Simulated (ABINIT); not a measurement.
# Be2C (Fm-3m): a self-consistent loop beyond G0W0, cycle by cycle

How far does self-consistency move the gap of Be2C (Fm-3m)?

Program: ABINIT 10.8.3. Level of theory: PBE and many-body steps on it, plane waves. Results are calculated unless marked as measured.

This is a report of a sequence of runs, with most program output left out.

The database entry behind the starting cell differs from later determinations by our own check (0.1 to 0.3 % short, probably kX units), so it need not match the best structure at ambient conditions.

**1. The starting structure**

It takes space group Fm-3m (No. 225, cubic). Conventional cell: a = 4.330 Å, b = 4.330 Å, c = 4.330 Å, α = 90.00°, β = 90.00°, γ = 90.00°. Be has 4 C at 1.87 Å nearest. C has 8 Be at 1.87 Å nearest. Farther neighbours are not listed.

The cell and positions come from the Crystallography Open Database and are kept as given unless a step says otherwise.

**2. Empty states on the mesh, 4×4×4 mesh, 34 bands**

This step: ABINIT 10.8.3; DFT, PBE, plane waves, norm-conserving pseudopotentials.

The sums over transitions need many empty states on a uniform mesh; this step solves for them.

run.abi

```
acell 3*1.0 Angstrom
rprim 
  -0.000000000000 2.165000000000 2.165000000000
  2.165000000000 0.000000000000 2.165000000000
  2.165000000000 2.165000000000 -0.000000000000
ntypat 2
znucl 4 6
natom 3
typat 1 1 2
xred 
  0.250000000000 0.250000000000 0.250000000000
  0.750000000000 0.750000000000 0.750000000000
  0.000000000000 0.000000000000 0.000000000000
pp_dirpath "pseudos"
pseudos "Be.upf, C.upf"
ecut 38
ngkpt 4 4 4
nshiftk 1
shiftk 0 0 0
kptopt 1
chksymbreak 0
iscf -2
irdden 1
istwfk *1
nband 34
nbdbuf 4
tolwfr 1e-09
nstep 60
prtvol 0
indata_prefix "in"
outdata_prefix "out"
tmpdata_prefix "tmp"
```

Started as:

```bash
$ OMP_NUM_THREADS=1 mpirun -n 4 abinit run.abi > log
```

The job ended after 4.8 s (4 MPI ranks of Arm Neoverse N1, shared host; peak memory 0.25 GiB).

Numbers from this step:

| Quantity | Value |
| --- | --- |
| gap | 1.174 eV |
| k of the valence top | 0, 0, 0 |
| k of the conduction bottom | 0.5, 0.5, 0 |
| least direct gap | 4.172 eV |
| k points computed | 8 |
| lowest point of the top converged band, above the valence top | 48.41 eV |

On this mesh the gap is 1.174 eV.

The density comes from a self-consistent run that is not shown.

**3. Screening, 4×4×4 mesh, 30 bands, screening to 130.6 eV**

The RPA dielectric matrix is built and inverted for each q.

This step: RPA screening on PBE, plane waves, norm-conserving pseudopotentials.

Changes to run.abi since step 2:

```diff
@@ -21,10 +21,11 @@
 chksymbreak 0
-iscf -2
-irdden 1
 istwfk *1
-nband 34
-nbdbuf 4
-tolwfr 1e-09
-nstep 60
-prtvol 0
+occopt 1
+irdwfk 1
+optdriver 3
+nband 30
+ecuteps 4.8
+inclvkb 2
+awtr 1
+symchi 1
 indata_prefix "in"
```

Run time: 5.1 s. Hardware: 4 MPI ranks; peak memory 0.37 GiB.

Numbers from this step:

| Property | Result |
| --- | --- |
| ε∞ with local fields, on this mesh, along the program's q direction | 8.257 |
| the same without local fields | 9.014 |
| plasma frequency | 28.55 eV |
| plane waves in the screening matrix | 65 |

Local fields lower ε∞ by 8 %. On a Γ-centred mesh this coarse the value itself is usually too large, while a short band sum pulls it down.

**4. G0W0**

The self-energy is evaluated for the states that the input lists, and the levels follow from it, in one-shot runs by the linearised quasiparticle equation.

This step: G0W0 on PBE, plane waves, norm-conserving pseudopotentials.

Changes to run.abi since step 3:

```diff
@@ -24,8 +24,17 @@
 irdwfk 1
-optdriver 3
+optdriver 4
 nband 30
+gwcalctyp 0
+ecutsigx 38
+symsigma 1
+nkptgw 2
+kptgw 
+  0.0000000000 0.0000000000 0.0000000000
+  0.5000000000 0.5000000000 0.0000000000
+bdgw 
+  4 9
+  5 8
 ecuteps 4.8
-inclvkb 2
-awtr 1
-symchi 1
+irdscr 1
+ppmodel 1
 indata_prefix "in"
```

Wall time 3.3 s (4 MPI ranks); peak memory 0.37 GiB.

Numbers from this step:

```
G0W0 gap on the points computed              : 1.644 eV
starting gap on the mesh                     : 1.174 eV
k of the valence top                         : 0, 0, 0
k of the conduction bottom                   : 0.5, 0.5, 0
Z at the valence top                         : 0.806
Z at the conduction bottom                   : 0.828
least direct G0W0 gap on the computed points : 5.107 eV
```

The gap on the mesh goes from 1.17 eV to 1.64 eV, a correction of +0.47 eV.

**5. evGW0, cycle 1**

This step: evGW0 on PBE, plane waves, norm-conserving pseudopotentials.

Changes to run.abi since step 4:

```diff
@@ -26,12 +26,24 @@
 nband 30
-gwcalctyp 0
+gwcalctyp 10
 ecutsigx 38
 symsigma 1
-nkptgw 2
+nkptgw 8
 kptgw 
   0.0000000000 0.0000000000 0.0000000000
+  0.2500000000 0.0000000000 0.0000000000
+  0.5000000000 0.0000000000 0.0000000000
+  0.2500000000 0.2500000000 0.0000000000
+  0.5000000000 0.2500000000 0.0000000000
+  -0.2500000000 0.2500000000 0.0000000000
   0.5000000000 0.5000000000 0.0000000000
+  -0.2500000000 0.5000000000 0.2500000000
 bdgw 
-  4 9
-  5 8
+  1 10
+  1 10
+  1 10
+  1 10
+  1 10
+  1 10
+  1 10
+  1 10
 ecuteps 4.8
```

Wall time 13 s (4 MPI ranks); peak memory 0.62 GiB.

This step gave:

```
quasiparticle gap on the mesh                         : 1.739 eV
gap of the density functional on the mesh             : 1.174 eV
k of the valence top                                  : 0, 0, 0
k of the conduction bottom                            : 0.5, 0.5, 0
Z at the valence top                                  : 0.806
Z at the conduction bottom                            : 0.828
least direct quasiparticle gap on the computed points : 5.300 eV
```

Against G0W0 in ABINIT (4×4×4 mesh, 30 bands, screening to 130.6 eV, Godby-Needs plasmon pole), the gap moves by +0.095 eV. This first cycle still uses the starting levels; it takes the full correction, at all points of the mesh, and its linearised value is 1.644 eV.

**6. evGW0, cycle 2**

The corrected levels of the last cycle go back in.

Changes to run.abi since step 5:

```diff
@@ -51,2 +51,3 @@
 ppmodel 1
+irdqps 1
 indata_prefix "in"
```

The job ended after 13 s (4 MPI ranks; peak memory 0.62 GiB).

This step gave:

```
quasiparticle gap on the mesh                         : 1.725 eV
gap of the density functional on the mesh             : 1.174 eV
k of the valence top                                  : 0, 0, 0
k of the conduction bottom                            : 0.5, 0.5, 0
least direct quasiparticle gap on the computed points : 5.221 eV
```

Against the cycle before, the gap moves by −0.014 eV.

**7. evGW0, cycle 3**

run.abi is that of step 6.

It took 13 s on 4 MPI ranks; peak memory 0.62 GiB; 51 s of CPU time.

This step gave:

```yaml
quasiparticle_gap_on_the_mesh: 1.722 eV
gap_of_the_density_functional_on_the_mesh: 1.174 eV
k_of_the_valence_top: 0, 0, 0
k_of_the_conduction_bottom: 0.5, 0.5, 0
least_direct_quasiparticle_gap_on_the_computed_points: 5.224 eV
```

Against the cycle before, the gap moves by −0.003 eV.

**8. Screening, 4×4×4 mesh, 30 bands, screening to 130.6 eV**

This step: RPA screening on PBE, plane waves, norm-conserving pseudopotentials.

run.abi

```
acell 3*1.0 Angstrom
rprim 
  -0.000000000000 2.165000000000 2.165000000000
  2.165000000000 0.000000000000 2.165000000000
  2.165000000000 2.165000000000 -0.000000000000
ntypat 2
znucl 4 6
natom 3
typat 1 1 2
xred 
  0.250000000000 0.250000000000 0.250000000000
  0.750000000000 0.750000000000 0.750000000000
  0.000000000000 0.000000000000 0.000000000000
pp_dirpath "pseudos"
pseudos "Be.upf, C.upf"
ecut 38
ngkpt 4 4 4
nshiftk 1
shiftk 0 0 0
kptopt 1
chksymbreak 0
istwfk *1
occopt 1
irdwfk 1
optdriver 3
nband 30
ecuteps 4.8
inclvkb 2
awtr 1
symchi 1
gwcalctyp 10
mbpt_sciss 1.224 eV
nqptdm 1
qptdm 
  0 0 0
indata_prefix "in"
outdata_prefix "out"
tmpdata_prefix "tmp"
```

Elapsed: 2.7 s, on 4 MPI ranks; peak memory 0.1 GiB.

Numbers from this step:

| Quantity | Value |
| --- | --- |
| ε∞ with local fields, on this mesh, along the program's q direction | 7.224 |
| the same without local fields | 7.808 |
| plasma frequency | 28.55 eV |
| plane waves in the screening matrix | 65 |

This screening uses the functional's bands under a rigid shift, the mean opening of the cycle before.

**9. Screening, 4×4×4 mesh, 30 bands, screening to 130.6 eV**

This step: RPA screening on PBE from quasiparticle energies, plane waves, norm-conserving pseudopotentials.

Changes to run.abi since step 8:

```diff
@@ -30,7 +30,13 @@
 symchi 1
+irdqps 1
 gwcalctyp 10
-mbpt_sciss 1.224 eV
-nqptdm 1
+nqptdm 7
 qptdm 
-  0 0 0
+  0.2500000000 0.0000000000 0.0000000000
+  0.5000000000 0.0000000000 0.0000000000
+  0.2500000000 0.2500000000 0.0000000000
+  0.5000000000 0.2500000000 0.0000000000
+  -0.2500000000 0.2500000000 0.0000000000
+  0.5000000000 0.5000000000 0.0000000000
+  -0.2500000000 0.5000000000 0.2500000000
 indata_prefix "in"
```

mrgscr.stdin

```
2
merged
q0_SCR
out_SCR
1
```

Started as:

```bash
$ OMP_NUM_THREADS=1 mpirun -n 4 abinit run.abi > log; mrgscr < mrgscr.stdin
```

The job ended after 4.8 s (4 MPI ranks; peak memory 0.36 GiB; 19 s of CPU time).

Numbers from this step:

```
plasma frequency                    : 28.55 eV
plane waves in the screening matrix : 65
```

This screening reads the quasiparticle levels of the cycle before.

**10. evGW, cycle 1**

This step: evGW on PBE, plane waves, norm-conserving pseudopotentials.

Changes to run.abi since step 9:

```diff
@@ -24,12 +24,10 @@
 irdwfk 1
-optdriver 3
+optdriver 4
 nband 30
-ecuteps 4.8
-inclvkb 2
-awtr 1
-symchi 1
-irdqps 1
 gwcalctyp 10
-nqptdm 7
-qptdm 
+ecutsigx 38
+symsigma 1
+nkptgw 8
+kptgw 
+  0.0000000000 0.0000000000 0.0000000000
   0.2500000000 0.0000000000 0.0000000000
@@ -41,2 +39,15 @@
   -0.2500000000 0.5000000000 0.2500000000
+bdgw 
+  1 10
+  1 10
+  1 10
+  1 10
+  1 10
+  1 10
+  1 10
+  1 10
+ecuteps 4.8
+irdscr 1
+ppmodel 1
+irdqps 1
 indata_prefix "in"
```

Started as:

```bash
$ OMP_NUM_THREADS=1 mpirun -n 4 abinit run.abi > log
```

It took 13 s on 4 MPI ranks; peak memory 0.62 GiB.

Numbers from this step:

| Quantity | Value |
| --- | --- |
| quasiparticle gap on the mesh | 1.869 eV |
| gap of the density functional on the mesh | 1.174 eV |
| k of the valence top | 0, 0, 0 |
| k of the conduction bottom | 0.5, 0.5, 0 |
| least direct quasiparticle gap on the computed points | 5.387 eV |

Against G0W0 in ABINIT (4×4×4 mesh, 30 bands, screening to 130.6 eV, Godby-Needs plasmon pole), the gap moves by +0.225 eV.

**11. Screening, 4×4×4 mesh, 30 bands, screening to 130.6 eV**

This step: RPA screening on PBE, plane waves, norm-conserving pseudopotentials.

run.abi

```
acell 3*1.0 Angstrom
rprim 
  -0.000000000000 2.165000000000 2.165000000000
  2.165000000000 0.000000000000 2.165000000000
  2.165000000000 2.165000000000 -0.000000000000
ntypat 2
znucl 4 6
natom 3
typat 1 1 2
xred 
  0.250000000000 0.250000000000 0.250000000000
  0.750000000000 0.750000000000 0.750000000000
  0.000000000000 0.000000000000 0.000000000000
pp_dirpath "pseudos"
pseudos "Be.upf, C.upf"
ecut 38
ngkpt 4 4 4
nshiftk 1
shiftk 0 0 0
kptopt 1
chksymbreak 0
istwfk *1
occopt 1
irdwfk 1
optdriver 3
nband 30
ecuteps 4.8
inclvkb 2
awtr 1
symchi 1
gwcalctyp 10
mbpt_sciss 1.420 eV
nqptdm 1
qptdm 
  0 0 0
indata_prefix "in"
outdata_prefix "out"
tmpdata_prefix "tmp"
```

The job ended after 2.7 s (4 MPI ranks; peak memory 0.1 GiB; 11 s of CPU time).

This step gave:

* ε∞ with local fields, on this mesh, along the program's q direction: 7.087
* the same without local fields: 7.65
* plasma frequency: 28.55 eV
* plane waves in the screening matrix: 65

This screening uses the functional's bands under a rigid shift, the mean opening of the cycle before.

**12. Screening, 4×4×4 mesh, 30 bands, screening to 130.6 eV**

This step: RPA screening on PBE from quasiparticle energies, plane waves, norm-conserving pseudopotentials.

Changes to run.abi since step 11:

```diff
@@ -30,7 +30,13 @@
 symchi 1
+irdqps 1
 gwcalctyp 10
-mbpt_sciss 1.420 eV
-nqptdm 1
+nqptdm 7
 qptdm 
-  0 0 0
+  0.2500000000 0.0000000000 0.0000000000
+  0.5000000000 0.0000000000 0.0000000000
+  0.2500000000 0.2500000000 0.0000000000
+  0.5000000000 0.2500000000 0.0000000000
+  -0.2500000000 0.2500000000 0.0000000000
+  0.5000000000 0.5000000000 0.0000000000
+  -0.2500000000 0.5000000000 0.2500000000
 indata_prefix "in"
```

mrgscr.stdin is that of step 9.

Started as:

```bash
$ OMP_NUM_THREADS=1 mpirun -n 4 abinit run.abi > log; mrgscr < mrgscr.stdin
```

Run time: 4.8 s. Hardware: 4 MPI ranks; peak memory 0.36 GiB.

Numbers from this step:

```yaml
plasma_frequency: 28.55 eV
plane_waves_in_the_screening_matrix: 65
```

This screening reads the quasiparticle levels of the cycle before.

**13. evGW, cycle 2**

This step: evGW on PBE, plane waves, norm-conserving pseudopotentials.

Changes to run.abi since step 12:

```diff
@@ -24,12 +24,10 @@
 irdwfk 1
-optdriver 3
+optdriver 4
 nband 30
-ecuteps 4.8
-inclvkb 2
-awtr 1
-symchi 1
-irdqps 1
 gwcalctyp 10
-nqptdm 7
-qptdm 
+ecutsigx 38
+symsigma 1
+nkptgw 8
+kptgw 
+  0.0000000000 0.0000000000 0.0000000000
   0.2500000000 0.0000000000 0.0000000000
@@ -41,2 +39,15 @@
   -0.2500000000 0.5000000000 0.2500000000
+bdgw 
+  1 10
+  1 10
+  1 10
+  1 10
+  1 10
+  1 10
+  1 10
+  1 10
+ecuteps 4.8
+irdscr 1
+ppmodel 1
+irdqps 1
 indata_prefix "in"
```

Started as:

```bash
$ OMP_NUM_THREADS=1 mpirun -n 4 abinit run.abi > log
```

Run time: 13 s. Hardware: 4 MPI ranks; peak memory 0.62 GiB.

This step gave:

* quasiparticle gap on the mesh: 1.882 eV
* gap of the density functional on the mesh: 1.174 eV
* k of the valence top: 0, 0, 0
* k of the conduction bottom: 0.5, 0.5, 0
* least direct quasiparticle gap on the computed points: 5.403 eV

Against the cycle before, the gap moves by +0.013 eV.

**14. Screening, 4×4×4 mesh, 30 bands, screening to 130.6 eV**

This step: RPA screening on PBE, plane waves, norm-conserving pseudopotentials.

run.abi

```
acell 3*1.0 Angstrom
rprim 
  -0.000000000000 2.165000000000 2.165000000000
  2.165000000000 0.000000000000 2.165000000000
  2.165000000000 2.165000000000 -0.000000000000
ntypat 2
znucl 4 6
natom 3
typat 1 1 2
xred 
  0.250000000000 0.250000000000 0.250000000000
  0.750000000000 0.750000000000 0.750000000000
  0.000000000000 0.000000000000 0.000000000000
pp_dirpath "pseudos"
pseudos "Be.upf, C.upf"
ecut 38
ngkpt 4 4 4
nshiftk 1
shiftk 0 0 0
kptopt 1
chksymbreak 0
istwfk *1
occopt 1
irdwfk 1
optdriver 3
nband 30
ecuteps 4.8
inclvkb 2
awtr 1
symchi 1
gwcalctyp 10
mbpt_sciss 1.437 eV
nqptdm 1
qptdm 
  0 0 0
indata_prefix "in"
outdata_prefix "out"
tmpdata_prefix "tmp"
```

Elapsed: 2.7 s, on 4 MPI ranks; peak memory 0.1 GiB; 11 s of CPU time.

This step gave:

| Quantity | Value |
| --- | --- |
| ε∞ with local fields, on this mesh, along the program's q direction | 7.076 |
| the same without local fields | 7.637 |
| plasma frequency | 28.55 eV |
| plane waves in the screening matrix | 65 |

This screening uses the functional's bands under a rigid shift, the mean opening of the cycle before.

**15. Screening, 4×4×4 mesh, 30 bands, screening to 130.6 eV**

This step: RPA screening on PBE from quasiparticle energies, plane waves, norm-conserving pseudopotentials.

Changes to run.abi since step 14:

```diff
@@ -30,7 +30,13 @@
 symchi 1
+irdqps 1
 gwcalctyp 10
-mbpt_sciss 1.437 eV
-nqptdm 1
+nqptdm 7
 qptdm 
-  0 0 0
+  0.2500000000 0.0000000000 0.0000000000
+  0.5000000000 0.0000000000 0.0000000000
+  0.2500000000 0.2500000000 0.0000000000
+  0.5000000000 0.2500000000 0.0000000000
+  -0.2500000000 0.2500000000 0.0000000000
+  0.5000000000 0.5000000000 0.0000000000
+  -0.2500000000 0.5000000000 0.2500000000
 indata_prefix "in"
```

mrgscr.stdin is that of step 12.

Started as:

```bash
$ OMP_NUM_THREADS=1 mpirun -n 4 abinit run.abi > log; mrgscr < mrgscr.stdin
```

It took 4.8 s on 4 MPI ranks; peak memory 0.36 GiB; 19 s of CPU time.

Numbers from this step:

```
plasma frequency                    : 28.55 eV
plane waves in the screening matrix : 65
```

This screening reads the quasiparticle levels of the cycle before.

**16. evGW, cycle 3**

This step: evGW on PBE, plane waves, norm-conserving pseudopotentials.

Changes to run.abi since step 15:

```diff
@@ -24,12 +24,10 @@
 irdwfk 1
-optdriver 3
+optdriver 4
 nband 30
-ecuteps 4.8
-inclvkb 2
-awtr 1
-symchi 1
-irdqps 1
 gwcalctyp 10
-nqptdm 7
-qptdm 
+ecutsigx 38
+symsigma 1
+nkptgw 8
+kptgw 
+  0.0000000000 0.0000000000 0.0000000000
   0.2500000000 0.0000000000 0.0000000000
@@ -41,2 +39,15 @@
   -0.2500000000 0.5000000000 0.2500000000
+bdgw 
+  1 10
+  1 10
+  1 10
+  1 10
+  1 10
+  1 10
+  1 10
+  1 10
+ecuteps 4.8
+irdscr 1
+ppmodel 1
+irdqps 1
 indata_prefix "in"
```

Started as:

```bash
$ OMP_NUM_THREADS=1 mpirun -n 4 abinit run.abi > log
```

Wall time 13 s (4 MPI ranks); peak memory 0.62 GiB; 51 s of CPU time.

This step gave:

* quasiparticle gap on the mesh: 1.883 eV
* gap of the density functional on the mesh: 1.174 eV
* k of the valence top: 0, 0, 0
* k of the conduction bottom: 0.5, 0.5, 0
* least direct quasiparticle gap on the computed points: 5.403 eV

Against the cycle before, the gap moves by +0.001 eV.

**17. Side by side**

Times are wall times on 4 MPI ranks of Arm Neoverse N1, shared host, good to a factor of about two. A run's time includes the screening step that it read.

```csv
run,mesh,bands,screening cutoff (eV),DFT gap (eV),gap on the mesh (eV),direct (eV),ε∞ used,time
G0W0,4×4×4,30,130.6,1.174,1.644,5.107,8.26,8.4 s
"evGW0, cycle 1",4×4×4,30,130.6,1.174,1.739,5.300,8.26,18 s
"evGW0, cycle 2",4×4×4,30,130.6,1.174,1.725,5.221,8.26,18 s
"evGW0, cycle 3",4×4×4,30,130.6,1.174,1.722,5.224,8.26,18 s
"evGW, cycle 1",4×4×4,30,130.6,1.174,1.869,5.387,7.22,21 s
"evGW, cycle 2",4×4×4,30,130.6,1.174,1.882,5.403,7.09,20 s
"evGW, cycle 3",4×4×4,30,130.6,1.174,1.883,5.403,7.08,20 s
```

**18. Summary of results**

```yaml
g0w0: 1.644 eV
evgw0_cycle_1: 1.739 eV
evgw0_cycle_2: 1.725 eV
evgw0_cycle_3: 1.722 eV
evgw_cycle_1: 1.869 eV
evgw_cycle_2: 1.882 eV
evgw_cycle_3: 1.883 eV
known_limits: not at the basis limit; coarse k mesh
```

Only the bands that the input lists are updated; the others, empty or deep, keep the functional's energies or take a rigid shift. The evGW loop starts from the last levels of evGW0, so its cycles and time come on top of those. evGW0 ends at 1.72 eV, +0.08 eV from G0W0, after 3 cycles that took 39 s beside the first screening; the last moved the gap by 0.003 eV. evGW ends at 1.88 eV, +0.24 eV from G0W0, after 3 cycles that took 61 s beside the first screening; the last moved the gap by 0.001 eV. Bands and cutoff are finite, so the gap is not at the basis limit. The miss can reach some tenths of an eV and take either sign; the mesh is an error of its own. The 4×4×4 mesh is coarse for this cell, which bears on the long-range parts of exchange and screening. In the updated screening the q = 0 part is built from Kohn-Sham bands under a rigid shift, the other q from the quasiparticle levels.

[Paths, hosts, dates, memory and timing lines, banners, echoed tables and standing remarks are left out of the program output.]

[Logs are printed without paths, hosts, clocks, repeated set-up lines and the standing remarks that a program may print on its own settings, such as how far it seeks lower states.]

[Runs of the session that timed out or met a known fault of the program may be left out.]

[Hosts, paths, dates, database ids (printed as entryN), source tags and the programs' standing remarks are cut or masked in the printed files.]

[G0W0 gaps are taken among the corrected bands and points alone; a level outside them can change the order at an edge.]

[Where the unnamed code stands beside ABINIT at settings called matched, ABINIT's density can come from a denser mesh and the files from another edition; pairs whose starting gaps differed by over 0.03 eV were left out, so agreement reads better than it is.]
